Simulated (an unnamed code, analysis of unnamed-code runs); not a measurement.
## Can an added electron hop between Ti atoms in Sr3Ti2O7 (I4/mmm)?

Aim: the energy barrier that a trapped electron meets when it moves from one Ti atom to another one nearby in Sr3Ti2O7 (I4/mmm). The model is a cell of 72 host atoms.

Method: plane-wave PAW DFT, PBEsol+U; relaxation of all atoms of a supercell at fixed charge in a uniform background; PAW set soft_1, in the unnamed code.

This is a report of a sequence of runs, with most program output left out.

### Step 1. The structure

The cell holds 72 atoms: 18 Sr, 12 Ti and 42 O. Cell: a = 7.772 Å, b = 11.658 Å, c = 10.474 Å, α = 100.7°, β = 100.7°, γ = 90.0°. It derives from Sr3Ti2O7 (space group I4/mmm). Nearest the centre at fractional (0.451, 0.467, 0.804): O23 at 0.03 Å, Ti17 at 1.94 Å, Ti5 at 1.94 Å, Sr13 at 2.61 Å, Sr49 at 2.61 Å, O54 at 2.75 Å, O42 at 2.75 Å, O18 at 2.75 Å.

Hubbard terms: Ti d 5.0 eV. They were chosen, not fitted, to curb self-interaction in the shells named, the trial site's among them. The two sites are Ti17 and Ti5. The cell's shortest repeat is 7.8 Å.

### Step 2. The cell without the carrier

The neutral cell is relaxed first, from small random displacements, so that bond lengths and moments with the carrier can be set beside those of a relaxed cell without it.

Input file neutral.relax/input.yaml:

```yaml
crystal:
  lattice:
    - [0.0, -7.77214401, 0.0]
    - [11.65821601, 0.0, 0.0]
    - [-1.943036, 1.943036, 10.10694577]
  atoms:
    - { symbol: Sr, position: [0.157886, 0.105258, 0.631546] }
    - { symbol: Sr, position: [0.25, 0.166667, 0.0] }
    - { symbol: Sr, position: [0.342114, 0.228076, 0.368454] }
    - { symbol: Ti, position: [0.048903, 0.032602, 0.195613] }
    - { symbol: Ti, position: [0.451097, 0.300731, 0.804387] }
    - { symbol: O, position: [0.201875, 0.30125, 0.807499] }
    - { symbol: O, position: [0.402937, 0.268625, 0.611749] }
    - { symbol: O, position: [0.0, 0.0, 0.0] }
[... 60 atom lines left out ...]
    - { symbol: O, position: [0.548125, 0.865417, 0.192501] }
    - { symbol: O, position: [0.798125, 0.69875, 0.192501] }
    - { symbol: O, position: [0.951875, 0.80125, 0.807499] }
    - { symbol: O, position: [0.597063, 0.731375, 0.388251] }
basis:
  ecutwfc: 420
  xc_grid: 2
hamiltonian:
  xc: pbesol
  hubbard:
    sites: [{ species: Ti, l: d, u_eff: 5.0 }]
    projectors: ortho-atomic
  pseudopotentials: { kind: paw, paw: { folder: soft_1 }, xc_functional: pbe }
kpoints:
  mp_grid: { grid: [1, 1, 1] }
scf:
  occupations: { method: fermi_dirac, width: 0.01 }
  max_iter: 120
  lower_state_search: "off"
output:
  forces: true
relax:
  f_tol: 0.02
  max_steps: 70
  random_displacement: { amplitude: 0.04, seed: 5257 }
checkpoint:
  write: "../neutral.relax.run"
  compress: false
  write_wavefunctions: true
  write_every: 100000
```

Launch:

```
$ dft run input.yaml --threads 32 --pin off --max-ram 84787MiB --backend cuda --events-out ev --progress --plain --runs-dir out --max-vram 78GiB
```

Elapsed: 11 s, on 1 × NVIDIA GB200 with 32 threads of Arm Neoverse V2, shared host; peak memory 1.3 GiB; 32 s of CPU time.

The largest displacement from an ideal site is 0.135 Å. The cell has lost symmetry on the way: at this sampling the host distorts without any carrier, the carrier can change that, and the distances below mix its own distortion with the host's.

### Step 3. The electron on the first site

The nearest neighbour or neighbours of the site start displaced and the site's starting moment is changed by the carrier's spin, since a carrier doesn't trap itself in the undistorted lattice.

Input file A.relax/input.yaml:

```yaml
crystal:
  lattice:
    - [0.0, -7.77214401, 0.0]
    - [11.65821601, 0.0, 0.0]
    - [-1.943036, 1.943036, 10.10694577]
  atoms:
    - { symbol: Sr, position: [0.15752, 0.102494, 0.629744] }
    - { symbol: Sr, position: [0.249824, 0.15971, 0.000227] }
    - { symbol: Sr, position: [0.342315, 0.225597, 0.370834] }
    - { symbol: Ti, position: [0.048877, 0.026119, 0.196389] }
    - { symbol: Ti, position: [0.450935, 0.294194, 0.804239] }
    - { symbol: O, position: [0.201288, 0.312518, 0.806472] }
    - { symbol: O, position: [0.402713, 0.26723, 0.611235] }
    - { symbol: O, position: [-0.000795, 4.6e-05, 0.000125] }
[... 60 atom lines left out ...]
    - { symbol: O, position: [0.548231, 0.867852, 0.193198] }
    - { symbol: O, position: [0.798379, 0.71027, 0.193642] }
    - { symbol: O, position: [0.951647, 0.803366, 0.807497] }
    - { symbol: O, position: [0.597043, 0.73116, 0.389229] }
total_charge: -1
basis:
  ecutwfc: 420
  xc_grid: 2
hamiltonian:
  xc: pbesol
  hubbard:
    sites: [{ species: Ti, l: d, u_eff: 5.0 }]
    projectors: ortho-atomic
  pseudopotentials: { kind: paw, paw: { folder: soft_1 }, xc_functional: pbe }
kpoints:
  mp_grid: { grid: [1, 1, 1] }
magnetization:
  spin_polarized: true
  initial_magnetization: 1
  spin_locking: { lock_magnetization: hard }
scf:
  occupations: { method: fermi_dirac, width: 0.01 }
  max_iter: 120
  lower_state_search: "off"
output:
  forces: true
relax:
  f_tol: 0.015
  max_steps: 70
  escape_saddle: false
checkpoint:
  write: "../A.relax.run"
  compress: false
  write_wavefunctions: true
  write_every: 100000
```

The job ended after 31 s (1 × NVIDIA GB200 with 32 threads; peak memory 1.5 GiB).

Step by step:

| step | energy less that of the first step (eV) | largest force component (eV/Å) |
| --- | --- | --- |
| 1 | 0.0000 | 5.2246 |
| 2 | -0.8821 | 1.9354 |
| 3 | -1.0726 | 1.1710 |
| 4 | -1.1213 | 0.6277 |
| 5 | -0.5065 | 2.1537 |
| 6 | -1.1631 | 0.3682 |
| 7 | -1.1813 | 0.4477 |
| 8 | -1.1188 | 0.7492 |
| 9 | -1.2184 | 0.2296 |
| 10 | -1.2134 | 0.4544 |
| 11 | -1.2503 | 0.1051 |
| 12 | -1.2559 | 0.1805 |
| 13 | -1.1967 | 0.4519 |
| 14 | -1.2650 | 0.1263 |
| 15 | -1.2523 | 0.3903 |
| 16 | -1.2688 | 0.0410 |
| 17 | -1.2694 | 0.0395 |
| 18 | -1.2697 | 0.0268 |
| 19 | -1.2702 | 0.0137 |
| 20 | -1.2702 | 0.0137 |

Relaxation steps 5, 8, 10, 13, 15 were tried and not accepted.

The atoms that moved most (Å):

```
atom      dx      dy      dz  length
 O54  -0.141   0.104   0.057   0.185
 O42  -0.173  -0.006   0.059   0.183
 O18  -0.141  -0.105   0.047   0.182
  O6  -0.171   0.005   0.043   0.177
 O35  -0.134  -0.002   0.001   0.134
 O19   0.004  -0.004   0.119   0.119
 O68  -0.004   0.006  -0.119   0.119
 O30  -0.083   0.005   0.025   0.086
```

The moves above count from the input, in which the site's nearest neighbours were already displaced; the distances below compare with the cell without the carrier.

Distances from Ti17 without and with the electron:

```
atom  without (Å)  with (Å)
 O23         1.84      1.99
 O54         1.95      1.99
 O19         1.95      1.96
 O18         1.96      1.99
 O68         1.98      2.03
 O35         2.04      2.00
```

The largest changes of the moments are 0.53 μB on Ti17, 0.10 μB on Ti53 and 0.04 μB on Ti29. The largest part sits on the chosen site.

### Step 4. The electron on the second site

The same start is made on the second site, to get the end of the hop.

Input file B.relax/input.yaml:

```yaml
crystal:
  lattice:
    - [0.0, -7.77214401, 0.0]
    - [11.65821601, 0.0, 0.0]
    - [-1.943036, 1.943036, 10.10694577]
  atoms:
    - { symbol: Sr, position: [0.15752, 0.102494, 0.629744] }
    - { symbol: Sr, position: [0.249824, 0.15971, 0.000227] }
[... 2 atom lines left out ...]
    - { symbol: Ti, position: [0.450935, 0.294194, 0.804239], spin: 1.0 }
[... 7 atom lines left out ...]
    - { symbol: Sr, position: [0.157568, 0.436262, 0.629585] }
[... 3 atom lines left out ...]
    - { symbol: Ti, position: [0.451112, 0.627582, 0.804408] }
[... 1 atom line left out ...]
    - { symbol: O, position: [0.401196, 0.599989, 0.611296] }
[... 3 atom lines left out ...]
    - { symbol: O, position: [0.451853, 0.482994, 0.80798] }
[... 25 atom lines left out ...]
    - { symbol: Sr, position: [0.657544, 0.435886, 0.629668] }
[... 22 atom lines left out ...]
    - { symbol: O, position: [0.597043, 0.73116, 0.389229] }
total_charge: -1
basis:
  ecutwfc: 420
  xc_grid: 2
hamiltonian:
  xc: pbesol
  hubbard:
    sites: [{ species: Ti, l: d, u_eff: 5.0 }]
    projectors: ortho-atomic
  pseudopotentials: { kind: paw, paw: { folder: soft_1 }, xc_functional: pbe }
kpoints:
  mp_grid: { grid: [1, 1, 1] }
magnetization:
  spin_polarized: true
  initial_magnetization: 1
  spin_locking: { lock_magnetization: hard }
scf:
  occupations: { method: fermi_dirac, width: 0.01 }
  max_iter: 120
  lower_state_search: "off"
output:
  forces: true
relax:
  f_tol: 0.015
  max_steps: 70
  escape_saddle: false
checkpoint:
  write: "../B.relax.run"
  compress: false
  write_wavefunctions: true
  write_every: 100000
```

Elapsed: 32 s, on 1 × NVIDIA GB200 with 32 threads; peak memory 1.6 GiB; 93 s of CPU time.

Distances from Ti5 without and with the electron:

```
atom  without (Å)  with (Å)
 O11         1.84      2.00
  O7         1.95      1.96
 O42         1.95      1.99
  O6         1.96      1.99
 O56         1.98      2.03
 O23         2.04      2.00
```

The largest changes of the moments are 0.53 μB on Ti5, 0.10 μB on Ti41 and 0.04 μB on Ti17. The largest part sits on the chosen site.

### Step 5. Points on the line between the two structures

All atoms move on the straight line between the two relaxed structures, 1.46 amu^1/2 Å long in mass-weighted terms. Each point starts from the state of the point before, once from either end, so that both localised states can be followed; the midpoint is also started with the carrier shared.

Input file A.x0500/input.yaml:

```yaml
crystal:
  lattice:
    - [0.0, -7.77214401, 0.0]
    - [11.65821601, 0.0, 0.0]
    - [-1.943036, 1.943036, 10.10694577]
  atoms:
    - { symbol: Sr, position: [0.158728, 0.103963, 0.630681] }
    - { symbol: Sr, position: [0.249051, 0.162028, -0.003707] }
[... 2 atom lines left out ...]
    - { symbol: Ti, position: [0.45021, 0.298807, 0.801483] }
[... 7 atom lines left out ...]
    - { symbol: Sr, position: [0.158954, 0.438095, 0.630543] }
[... 3 atom lines left out ...]
    - { symbol: Ti, position: [0.450563, 0.631596, 0.80295], spin: 1.0 }
[... 5 atom lines left out ...]
    - { symbol: O, position: [0.451726, 0.46658, 0.807135] }
[... 25 atom lines left out ...]
    - { symbol: Sr, position: [0.656535, 0.437766, 0.630548] }
    - { symbol: Sr, position: [0.748968, 0.494646, -0.002852] }
[... 21 atom lines left out ...]
    - { symbol: O, position: [0.597425, 0.732231, 0.390535] }
total_charge: -1
basis:
  ecutwfc: 420
  xc_grid: 2
hamiltonian:
  xc: pbesol
  hubbard:
    sites: [{ species: Ti, l: d, u_eff: 5.0 }]
    projectors: ortho-atomic
  pseudopotentials: { kind: paw, paw: { folder: soft_1 }, xc_functional: pbe }
kpoints:
  mp_grid: { grid: [1, 1, 1] }
magnetization:
  spin_polarized: true
  initial_magnetization: 1
  spin_locking: { lock_magnetization: hard }
scf:
  occupations: { method: fermi_dirac, width: 0.01 }
  max_iter: 120
  lower_state_search: "off"
output:
  forces: true
  eigenvalues: true
  eigenstates: { localisation: true }
  write_density: true
  write_potential: true
  volumetric_format: npy
checkpoint:
  read: "../A.x0375.run"
  write: "../A.x0500.run"
  compress: false
  write_wavefunctions: true
  write_every: 100000
```

Run time: 2.9 s. Hardware: 1 × NVIDIA GB200 with 32 threads; peak memory 1.3 GiB.

From eigenstates.tsv, first k-point; energies on the run's zero. The participation number counts the atoms that a state is spread over, of 72; bands count from 0.

| spin | band | energy (eV) | occupation | participation | largest share on | share |
| --- | --- | --- | --- | --- | --- | --- |
| down | 282 | 9.228 | 1.00 | 37.3 | O12 | 0.04 |
| down | 283 | 9.249 | 1.00 | 18.0 | O32 | 0.11 |
| down | 284 | 9.288 | 1.00 | 17.7 | O8 | 0.13 |
| down | 285 | 9.426 | 1.00 | 20.9 | O20 | 0.09 |
| down | 286 | 9.450 | 1.00 | 21.0 | O32 | 0.09 |
| down | 287 | 9.474 | 1.00 | 11.9 | O8 | 0.16 |
| down | 288 | 12.525 | 0.00 | 10.9 | Ti52 | 0.12 |
| down | 289 | 12.685 | 0.00 | 17.9 | Ti40 | 0.11 |
| down | 290 | 12.701 | 0.00 | 20.9 | Ti28 | 0.08 |
| down | 291 | 12.754 | 0.00 | 9.6 | Ti65 | 0.17 |
| down | 292 | 12.861 | 0.00 | 16.2 | Ti4 | 0.11 |
| up | 283 | 9.258 | 1.00 | 18.5 | O32 | 0.11 |
| up | 284 | 9.295 | 1.00 | 17.8 | O8 | 0.12 |
| up | 285 | 9.435 | 1.00 | 21.2 | O20 | 0.09 |
| up | 286 | 9.460 | 1.00 | 21.5 | O32 | 0.09 |
| up | 287 | 9.480 | 1.00 | 12.4 | O8 | 0.15 |
| up | 288 | 11.161 | 1.00 | 7.5 | Ti17 | 0.23 |
| up | 289 | 12.464 | 0.00 | 5.1 | Ti5 | 0.30 |
| up | 290 | 12.531 | 0.00 | 10.4 | Ti52 | 0.13 |
| up | 291 | 12.634 | 0.00 | 20.4 | Ti40 | 0.08 |
| up | 292 | 12.644 | 0.00 | 22.0 | Ti28 | 0.07 |
| up | 293 | 12.813 | 0.00 | 14.9 | Ti4 | 0.12 |

Under PBEsol+U (5 eV) at the zone centre alone, the highest filled state is spin up, spread over 7 of 72 atoms, and the lowest empty one, 1.30 eV above it, is spin up, spread over 5 of 72 atoms.

The largest moments in the atoms' spheres: Ti17 0.25, Ti5 0.25, Ti53 0.11, Ti41 0.11, Ti29 0.08, Ti65 0.07 μB.

Free energies from the first end:

```
started from  fraction  energy (eV)  moment change on Ti17 (μB)  on Ti5 (μB)
  first site         0        0.000                        0.53         0.04
  first site     0.125        0.007                        0.50         0.06
  first site      0.25        0.028                        0.46         0.08
  first site     0.375        0.056                        0.39         0.12
  first site       0.5        0.074                        0.25         0.25
  first site     0.625        0.056                        0.13         0.39
 second site     0.875        0.008                        0.06         0.50
 second site      0.75        0.029                        0.08         0.46
 second site     0.625        0.056                        0.13         0.39
 second site       0.5        0.074                        0.25         0.25
 second site     0.375        0.056                        0.39         0.12
      shared       0.5        0.074                        0.25         0.25
 second site         1        0.000                        0.04         0.53
```

### Step 6. What came out

```
distance of the two sites without the carrier : 3.89 Å
```

In words: The highest point of the line lies 0.07 eV above the first end, but there the electron is shared and partly spread further, so this is no barrier of a single pair, which may be higher, and the image-charge term need not cancel. The neutral cell lost symmetry, so the energies belong to that distorted host. No run compares the localised electron with one spread in the band, so its binding is unknown. The program's search for lower electronic states was switched off in all runs, so that each state is followed; none is shown to be the lowest at its structure. No image-charge correction is applied; it nearly cancels along the line while the charge stays localised. What this leaves open: sampling at the zone centre alone can move energies of charged and open-shell states by tenths of an eV or more in cells of this size; the images are only 7.8 Å apart; gap and trapping depend on the U chosen (Ti d 5.0 eV).

[Logs are printed without paths, hosts, clocks, repeated set-up lines and the standing remarks that a program may print on its own settings, such as how far it seeks lower states.]

[Hosts, paths, dates, database ids (printed as entryN), source tags and the programs' standing remarks are cut or masked in the printed files.]
